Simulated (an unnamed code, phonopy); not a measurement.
**Quasi-harmonic thermodynamics of GaCo (Pm-3m)**

The structure is cubic, space group Pm-3m (No. 221). The conventional cell has a = 2.882 Å, b = 2.882 Å, c = 2.882 Å, α = 90.00°, β = 90.00°, γ = 90.00°. Nearest to Ga lie 8 Co at 2.50 Å. Co has 8 Ga at 2.50 Å nearest. Farther neighbours are not listed.

```xyz
2
Lattice="2.8818 0.0000 0.0000 0.0000 2.8818 0.0000 0.0000 0.0000 2.8818" Properties=species:S:1:pos:R:3 pbc="T T T"
Ga    1.4409    1.4409    1.4409
Co    0.0000    0.0000    0.0000
```

| Item | Value |
| --- | --- |
| method | DFT PBE, scalar-relativistic, plane waves, PAW (and 1 further level or step) |
| program | unnamed code and phonopy 4.10.0 |
| settings of one run | cutoff 487.2 eV, 16×16×16 k-mesh, Gaussian occupations, smearing width 0.15 eV, collinear spin, highest temperature 530 K, 2×2×2 q-mesh, starting moments -0 0.13 μB |
| cost | 7 runs, 73 min in all on 4 threads of Arm Neoverse V1, shared host (the runs of this entry) |
| notes | The program’s warnings: thermal expansion settings. C_P at room temperature is 98 % of the classical 3R an atom; C_V is 95 %, and the rest is expansion work. In this metal the study includes the electrons’ free energy, which adds a term that grows with temperature, so the heat capacities need not level off at 3R. |
| settings of these figures | PBE, 487.2 eV, k 16×16×16, q 2×2×2 |
| volume expansion coefficient at 298 K | 45.79 1e-6/K |
| C_P at 298 K | 24.54 J/mol-atom/K |
| entropy at 298 K | 31.36 J/mol-atom/K |
| isothermal bulk modulus at 298 K | 160.4 GPa |
| Grüneisen parameter at 298 K | 2.253 |
| volume at 298 K | 12.13 Å³/atom |
| principal linear expansion coefficients at 298 K | 15.26, 15.26, 15.26 1e-6/K |

Near room temperature GaCo expands by 45.8 × 10⁻⁶/K in volume by PBE, with C_P = 24.5 J/(mol K) per mole of atoms and B_T = 160 GPa. The q-mesh is coarse, and the expansion can converge slowly with it.

[Logs are printed without paths, hosts, clocks, repeated set-up lines and the standing remarks that a program may print on its own settings, such as how far it seeks lower states.]

[Hosts, paths, dates, database ids (printed as entryN), source tags and the programs' standing remarks are cut or masked in the printed files.]

[A step with changed settings may run another functional than the one named; its input shows which.]
